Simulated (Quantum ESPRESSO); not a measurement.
# BaZrO3 (Pm-3m): functionals and potentials for phonons

Aim: how far do the phonons of BaZrO3 (Pm-3m) hang on the functional and the potentials?

Calculated with Quantum ESPRESSO 7.5; DFT LDA, scalar-relativistic, plane waves, PseudoDojo norm-conserving pseudopotentials.

**What experiment says.**

“Excitation-Dependent Photoluminescence of BaZrO3:Eu3+ Crystals” (2022, pmc:9457899) reports for BaZrO3, cubic perovskite, by XRD Rietveld refinement (undoped submicron crystals from molten salt synthesis): lattice constant a (a, undoped) 4.1947 ± 0.0002 Å [submicron molten-salt powder; measurement temperature not stated].

“Broadband dielectric spectroscopy of Ba(Zr,Ti)O3: dynamics of relaxors and diffuse ferroelectrics” (2013, arxiv:1312.3131) quotes from earlier work for BaZrO3, cubic perovskite (ceramic, earlier study, 10 K): static dielectric constant (static permittivity) about 40 [polycrystalline ceramic; value quoted from the authors' earlier paper].

For BaZrO3, cubic perovskite (polycrystalline, earlier work), “Lattice dynamics and Raman spectrum of BaZrO3 single crystals” (2019, arxiv:1907.02008) quotes earlier work: infrared mode (TO1 at Gamma, T1u) 116 cm⁻¹ [Literature IR value quoted for comparison; temperature and sample not stated in passage]; infrared mode (TO2 at Gamma, T1u) 214 cm⁻¹ [Literature IR value quoted for comparison; temperature and sample not stated in passage]; infrared mode (TO3 at Gamma, T1u) 520 cm⁻¹ [Literature IR value quoted for comparison; temperature and sample not stated in passage].

### 1. The structure

It takes space group Pm-3m (No. 221, cubic). The conventional cell has a = 4.191 Å, b = 4.191 Å, c = 4.191 Å, α = 90.00°, β = 90.00°, γ = 90.00°. Nearest to Ba lie 12 O at 2.96 Å. Nearest to Zr lie 6 O at 2.10 Å. O has 2 Zr at 2.10 Å and 4 Ba at 2.96 Å nearest. Farther neighbours and most contacts between anions are not listed.

Coordinates:

```cif
data_structure
_symmetry_space_group_name_H-M 'Pm-3m'
_symmetry_Int_Tables_number 221
_cell_length_a 4.1913
_cell_length_b 4.1913
_cell_length_c 4.1913
_cell_angle_alpha 90.000
_cell_angle_beta 90.000
_cell_angle_gamma 90.000
_cell_volume 73.63
loop_
_atom_site_label
_atom_site_type_symbol
_atom_site_symmetry_multiplicity
_atom_site_Wyckoff_symbol
_atom_site_fract_x
_atom_site_fract_y
_atom_site_fract_z
_atom_site_occupancy
Ba1 Ba 1 a 0.00000 0.00000 0.00000 1
Zr1 Zr 1 b 0.50000 0.50000 0.50000 1
O1 O 3 c 0.00000 0.50000 0.50000 1
```

### 2. A probe with smearing

Before anything dear is run, a loose run with smearing shows whether this is a metal and how far the cell is from rest.

The input, probe.in:

```
 &control
    calculation='scf',
    prefix='x',
    outdir='./tmp',
    pseudo_dir='./pseudo',
    tprnfor=.true.,
    tstress=.true.,
    verbosity='high',
 /
 &system
    ibrav=1,
    celldm(1)=7.9204847,
    nat=5,
    ntyp=3,
    ecutwfc=84.0,
    occupations='smearing',
    smearing='gaussian',
    degauss=0.01,
 /
 &electrons
    conv_thr=1.0d-07,
    mixing_beta=0.7,
    electron_maxstep=100,
 /
ATOMIC_SPECIES
 Ba    137.3270  Ba.upf
 Zr     91.2240  Zr.upf
 O      15.9990  O.upf
ATOMIC_POSITIONS crystal
 Ba     0.000000000   0.000000000   0.000000000
 Zr     0.500000000   0.500000000   0.500000000
 O      0.000000000   0.500000000   0.500000000
 O      0.500000000   0.000000000   0.500000000
 O      0.500000000   0.500000000   0.000000000
K_POINTS automatic
 4 4 4 0 0 0
```

On the command line:

```console
> OMP_NUM_THREADS=1 mpirun -n 4 pw.x -nk 4 -in probe.in > probe.out
```

Log:

```text
[banners, grids, parts of the stress and lines that vanish by symmetry left out]
Program PWSCF v.7.5
     bravais-lattice index     =            1
     lattice parameter (alat)  =       7.9205  a.u.
[...]
kinetic-energy cutoff     =      84.0000  Ry
     charge density cutoff     =     336.0000  Ry
     scf convergence threshold =      1.0E-07
[...]
Exchange-correlation= SLA  PW   NOGX NOGC
                           (   1   4   0   0   0   0   0)
[...]
48 Sym. Ops., with inversion, found
[...]
(     0          1          0      )
                  (     0          0          1      )
[...]
(  0.0000000  1.0000000  0.0000000 )
                  (  0.0000000  0.0000000  1.0000000 )
[...]
(     0         -1          0      )
                  (     0          0          1      )
[...]
( -1.0000000  0.0000000  0.0000000 )
                  (  0.0000000  1.0000000  0.0000000 )
[...]
number of k points=    10  Gaussian smearing, width (Ry)=  0.0100
[...]
End of self-consistent calculation
[...]
the Fermi energy is    11.0385 ev
!    total energy              =    -257.52446475 Ry
[...]
convergence has been achieved in  10 iterations
[...]
atom    1 type  1   force =     0.00000000    0.00000000    0.00000000
     atom    2 type  2   force =     0.00000000    0.00000000    0.00000000
     atom    3 type  3   force =     0.00000000    0.00000000    0.00000000
     atom    4 type  3   force =     0.00000000    0.00000000    0.00000000
     atom    5 type  3   force =     0.00000000    0.00000000    0.00000000
[...]
Total force =     0.000000     Total SCF correction =     0.000000
[...]
total   stress  (Ry/bohr**3)                   (kbar)     P=      -49.18
[...]
XML data file, charge density, pseudopotentials, collected wavefunctions

   JOB DONE.
```

It took 7.4 s on 4 MPI ranks of Intel Xeon Platinum 8488C (Sapphire Rapids), shared host; 28 s of CPU time.

Read from the output:

- volume per atom: 14.73 Å³
- pressure: -4.918 GPa
- gap on the k-mesh: 3.104 eV

A gap of 3.1 eV opens on this mesh, so the crystal is taken as an insulator; the start stands at -4.9 GPa.

### 3. Relaxation

The relaxation runs at a cutoff a fifth above that of the response, since stress converges more slowly with the basis than frequencies do. Forces and stress are brought to rest with tight thresholds.

The input, relax.in:

```
 &control
    calculation='vc-relax',
    prefix='x',
    outdir='./tmp',
    pseudo_dir='./pseudo',
    tprnfor=.true.,
    tstress=.true.,
    forc_conv_thr=2.0d-05,
    etot_conv_thr=1.0d-07,
    nstep=40,
 /
 &system
    ibrav=1,
    celldm(1)=7.9204847,
    nat=5,
    ntyp=3,
    ecutwfc=101,
    occupations='fixed',
    nbnd=22,
 /
 &electrons
    conv_thr=1.0d-11,
    mixing_beta=0.7,
    electron_maxstep=100,
 /
 &ions
 /
 &cell
    press_conv_thr=0.2,
 /
ATOMIC_SPECIES
 Ba    137.3270  Ba.upf
 Zr     91.2240  Zr.upf
 O      15.9990  O.upf
ATOMIC_POSITIONS crystal
 Ba     0.000000000   0.000000000   0.000000000
 Zr     0.500000000   0.500000000   0.500000000
 O      0.000000000   0.500000000   0.500000000
 O      0.500000000   0.000000000   0.500000000
 O      0.500000000   0.500000000   0.000000000
K_POINTS automatic
 6 6 6 0 0 0
```

On the command line:

```console
> OMP_NUM_THREADS=1 mpirun -n 4 pw.x -nk 4 -in relax.in > relax.out
```

Log:

```text
[banners, grids, parts of the stress and lines that vanish by symmetry left out]
[banner, memory and clock lines left out]
Program PWSCF v.7.5

[...]
kinetic-energy cutoff     =     101.0000  Ry
     charge density cutoff     =     404.0000  Ry
     scf convergence threshold =      1.0E-11
[...]
energy convergence thresh.=      1.0E-07
     force convergence thresh. =      2.0E-05
     press convergence thresh. =      2.0E-01
     Exchange-correlation= SLA  PW   NOGX NOGC
                           (   1   4   0   0   0   0   0)
[...]
48 Sym. Ops., with inversion, found
[...]
number of k points=    20
[...]
End of self-consistent calculation
[...]
highest occupied, lowest unoccupied level (ev):     9.5476   12.6578
!    total energy              =    -257.52526315 Ry
[...]
convergence has been achieved in  14 iterations
[...]
atom    1 type  1   force =     0.00000000    0.00000000    0.00000000
     atom    2 type  2   force =     0.00000000    0.00000000    0.00000000
     atom    3 type  3   force =     0.00000000    0.00000000    0.00000000
     atom    4 type  3   force =     0.00000000    0.00000000    0.00000000
     atom    5 type  3   force =     0.00000000    0.00000000    0.00000000
     Total force =     0.000000     Total SCF correction =     0.000000
[...]
total   stress  (Ry/bohr**3)                   (kbar)     P=      -49.11
[...]
number of bfgs steps    =   0
[...]
CELL_PARAMETERS (alat=  7.92048470)
[...]
ATOMIC_POSITIONS (crystal)
Ba               0.0000000000        0.0000000000        0.0000000000
Zr               0.5000000000        0.5000000000        0.5000000000
O                0.0000000000        0.5000000000        0.5000000000
O                0.5000000000        0.0000000000        0.5000000000
[...]
New effective cutoffs (rho, wfc):  410.20  102.69
[...]
End of self-consistent calculation
[...]
highest occupied, lowest unoccupied level (ev):     9.8860   13.0489
!    total energy              =    -257.52771401 Ry
[...]
convergence has been achieved in   9 iterations
[...]
atom    1 type  1   force =     0.00000000    0.00000000    0.00000000
     atom    2 type  2   force =     0.00000000    0.00000000    0.00000000
     atom    3 type  3   force =     0.00000000    0.00000000    0.00000000
     atom    4 type  3   force =     0.00000000    0.00000000    0.00000000
     atom    5 type  3   force =     0.00000000    0.00000000    0.00000000
     Total force =     0.000000     Total SCF correction =     0.000000
[...]
total   stress  (Ry/bohr**3)                   (kbar)     P=       -8.39
[...]
number of bfgs steps    =   1
[...]
CELL_PARAMETERS (alat=  7.92048470)
[...]
ATOMIC_POSITIONS (crystal)
[...]
New effective cutoffs (rho, wfc):  411.60  103.04
[...]
End of self-consistent calculation
[...]
highest occupied, lowest unoccupied level (ev):     9.9557   13.1291
!    total energy              =    -257.52778100 Ry
[...]
convergence has been achieved in  10 iterations
[...]
atom    1 type  1   force =     0.00000000    0.00000000    0.00000000
     atom    2 type  2   force =     0.00000000    0.00000000    0.00000000
     atom    3 type  3   force =     0.00000000    0.00000000    0.00000000
     atom    4 type  3   force =     0.00000000    0.00000000    0.00000000
[...]
Total force =     0.000000     Total SCF correction =     0.000000
[...]
total   stress  (Ry/bohr**3)                   (kbar)     P=        0.45
[...]
number of bfgs steps    =   2
[...]
CELL_PARAMETERS (alat=  7.92048470)
[...]
ATOMIC_POSITIONS (crystal)
[...]
New effective cutoffs (rho, wfc):  411.53  103.02
[...]
End of self-consistent calculation
[...]
highest occupied, lowest unoccupied level (ev):     9.9521   13.1250
!    total energy              =    -257.52778118 Ry
[...]
convergence has been achieved in   6 iterations
[...]
Total force =     0.000000     Total SCF correction =     0.000000
[...]
total   stress  (Ry/bohr**3)                   (kbar)     P=       -0.00
[...]
number of bfgs steps    =   3
[...]
small trust_radius: resetting bfgs history
[...]
CELL_PARAMETERS (alat=  7.92048470)
[...]
ATOMIC_POSITIONS (crystal)
[...]
New effective cutoffs (rho, wfc):  411.53  103.02
[...]
End of self-consistent calculation
[...]
highest occupied, lowest unoccupied level (ev):     9.9522   13.1250
!    total energy              =    -257.52778118 Ry
[...]
convergence has been achieved in   3 iterations
[...]
atom    3 type  3   force =     0.00000000    0.00000000    0.00000000
     atom    4 type  3   force =     0.00000000    0.00000000    0.00000000
     atom    5 type  3   force =     0.00000000    0.00000000    0.00000000
     Total force =     0.000000     Total SCF correction =     0.000000
[...]
total   stress  (Ry/bohr**3)                   (kbar)     P=       -0.00
[...]
bfgs converged in   5 scf cycles and   4 bfgs steps
[...]
End of BFGS Geometry Optimization
     Final enthalpy           =    -257.5277811845 Ry
     File ./tmp/x.bfgs deleted, as requested
[...]
CELL_PARAMETERS (alat=  7.92048470)
[...]
ATOMIC_POSITIONS (crystal)
[...]
O                0.5000000000        0.0000000000        0.5000000000
O                0.5000000000        0.5000000000        0.0000000000
[...]
Final scf calculation at the relaxed structure.
[...]
kinetic-energy cutoff     =     101.0000  Ry
     charge density cutoff     =     404.0000  Ry
     scf convergence threshold =      1.0E-13
[...]
press convergence thresh. =      2.0E-01
     Exchange-correlation= SLA  PW   NOGX NOGC
                           (   1   4   0   0   0   0   0)
[...]
48 Sym. Ops., with inversion, found
[...]
number of k points=    20
[...]
End of self-consistent calculation
[...]
highest occupied, lowest unoccupied level (ev):     9.9522   13.1250
!    total energy              =    -257.52777711 Ry
[...]
convergence has been achieved in  18 iterations
[...]
atom    1 type  1   force =     0.00000000    0.00000000    0.00000000
     atom    2 type  2   force =     0.00000000    0.00000000    0.00000000
     atom    3 type  3   force =     0.00000000    0.00000000    0.00000000
     atom    4 type  3   force =     0.00000000    0.00000000    0.00000000
     atom    5 type  3   force =     0.00000000    0.00000000    0.00000000
     Total force =     0.000000     Total SCF correction =     0.000000
[...]
total   stress  (Ry/bohr**3)                   (kbar)     P=        0.00
[...]
XML data file, charge density, pseudopotentials, collected wavefunctions
```

The job ended after 78 s (4 MPI ranks).

Relaxation path:

```tsv
step	energy less that of the first step (eV)	largest force (eV/Å)	pressure (GPa)	volume (Å³)
1	0.0000	0.0000	-4.91	73.63
2	-0.0333	0.0000	-0.84	71.80
3	-0.0343	0.0000	0.04	71.44
4	-0.0343	0.0000	0.00	71.46
5	-0.0343	0.0000	0.00	71.46
6	-0.0342	0.0000	0.00	71.46
```

```tsv
conventional cell, symmetrised	before	after	change
a (Å)	4.191	4.150	-1.0 %
b (Å)	4.191	4.150	-1.0 %
c (Å)	4.191	4.150	-1.0 %
volume (Å³/atom)	14.73	14.29	-3.0 %
```

Final coordinates:

```
CELL_PARAMETERS angstrom
4.14965 0.00000 0.00000
0.00000 4.14965 0.00000
0.00000 0.00000 4.14965
ATOMIC_POSITIONS crystal
Ba 0.00000 0.00000 0.00000
Zr 0.50000 0.50000 0.50000
O 0.00000 0.50000 0.50000
O 0.50000 0.00000 0.50000
O 0.50000 0.50000 0.00000
```

The last row of the table of steps is pw.x's closing run on a basis chosen anew for the final cell, so its energy can jump.

This step gave:

| Item | Value |
| --- | --- |
| volume per atom | 14.29 Å³ |
| pressure | 0 GPa |
| gap on the k-mesh | 3.173 eV |

The volume changes by -3.0 % from the cell with which this run began.

### 4. Self-consistent run for the response

The response is built on this ground state, so it is converged far tighter than an energy would need. With a gap, occupations are fixed, which also allows the response to an electric field.

The input, scf.in:

```
 &control
    calculation='scf',
    prefix='x',
    outdir='./tmp',
    pseudo_dir='./pseudo',
    tprnfor=.true.,
    tstress=.true.,
 /
 &system
    ibrav=1,
    celldm(1)=7.84169287,
    nat=5,
    ntyp=3,
    ecutwfc=84.0,
    occupations='fixed',
    nbnd=22,
 /
 &electrons
    conv_thr=1.0d-12,
    mixing_beta=0.7,
    electron_maxstep=100,
 /
ATOMIC_SPECIES
 Ba    137.3270  Ba.upf
 Zr     91.2240  Zr.upf
 O      15.9990  O.upf
ATOMIC_POSITIONS crystal
 Ba     0.000000000   0.000000000   0.000000000
 Zr     0.500000000   0.500000000   0.500000000
 O      0.000000000   0.500000000   0.500000000
 O      0.500000000   0.000000000   0.500000000
 O      0.500000000   0.500000000   0.000000000
K_POINTS automatic
 8 8 8 0 0 0
```

On the command line:

```console
> OMP_NUM_THREADS=1 mpirun -n 4 pw.x -nk 4 -in scf.in > scf.out
```

Log:

```text
[banners, grids, parts of the stress and lines that vanish by symmetry left out]
[banner, memory and clock lines left out]
Program PWSCF v.7.5

[...]
kinetic-energy cutoff     =      84.0000  Ry
     charge density cutoff     =     336.0000  Ry
     scf convergence threshold =      1.0E-12
[...]
Exchange-correlation= SLA  PW   NOGX NOGC
                           (   1   4   0   0   0   0   0)
[...]
48 Sym. Ops., with inversion, found
[...]
number of k points=    35
[...]
End of self-consistent calculation
[...]
highest occupied, lowest unoccupied level (ev):     9.9520   13.1252
!    total energy              =    -257.52773914 Ry
[...]
convergence has been achieved in  17 iterations
[...]
atom    1 type  1   force =     0.00000000    0.00000000    0.00000000
     atom    2 type  2   force =     0.00000000    0.00000000    0.00000000
     atom    3 type  3   force =     0.00000000    0.00000000    0.00000000
     atom    4 type  3   force =     0.00000000    0.00000000    0.00000000
     atom    5 type  3   force =     0.00000000    0.00000000    0.00000000
     Total force =     0.000000     Total SCF correction =     0.000000
[...]
total   stress  (Ry/bohr**3)                   (kbar)     P=       -0.30
[...]
XML data file, charge density, pseudopotentials, collected wavefunctions
```

Elapsed: 27 s, on 4 MPI ranks; 1.8 min of CPU time.

This step gave:

* pressure: -0.03 GPa

The cell stands at -0.03 GPa, close enough for phonons.

(Continued in part 2 of 7.)

[Host names and launcher messages were left out of these logs when they were recorded.]

[Logs are printed without paths, hosts, clocks, repeated set-up lines and the standing remarks that a program may print on its own settings, such as how far it seeks lower states.]

[Hosts, paths, dates, database ids (printed as entryN), source tags and the programs' standing remarks are cut or masked in the printed files.]
